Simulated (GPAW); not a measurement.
An input for GPAW 26.7.0 (Li2O (Fm-3m)):

```python
import json
import numpy as np
from gpaw.mpi import world
from gpaw.response.g0w0 import G0W0

gw = G0W0('full.gpw',
    filename='gw',
    kpts=[0, 12],
    bands=(2, 6),
    ecut=125,
    nbands=77,
    integrate_gamma='WS',
    ppa=True)
gw.calculate()
res = {mode: {k: v for k, v in r.items() if k != 'sigma_eskwn'}
       for mode, r in gw.all_results.items()}

if world.rank == 0:
    with open('result.json', 'w') as f:
        json.dump(res, f, default=lambda x: x.tolist())
```

```sh
mpirun -n 4 gpaw python run.py
```

The stored states that it reads are on a 6×6×6 mesh. The structure is cubic, space group Fm-3m (No. 225). The conventional cell has a = 4.610 Å, b = 4.610 Å, c = 4.610 Å, α = 90.00°, β = 90.00°, γ = 90.00°. Nearest to Li lie 4 O at 2.00 Å. Nearest to O lie 8 Li at 2.00 Å. Farther neighbours and most contacts between anions are not listed.

Question: Estimate wall time and host memory on 4 MPI ranks of Arm Neoverse V2, shared host.

It took 25 s; on shared hardware allow 12 s to 50 s. Peak host memory was 0.96 GiB.

The screening grows as filled bands × empty bands × pairs of k points, times the square of the screening basis for the matrix.

[Paths, hosts, dates, memory and timing lines, banners, echoed tables and standing remarks are left out of the program output.]

[Logs are printed without paths, hosts, clocks, repeated set-up lines and the standing remarks that a program may print on its own settings, such as how far it seeks lower states.]

[Runs of the session that timed out or met a known fault of the program may be left out.]

[Hosts, paths, dates, database ids (printed as entryN), source tags and the programs' standing remarks are cut or masked in the printed files.]
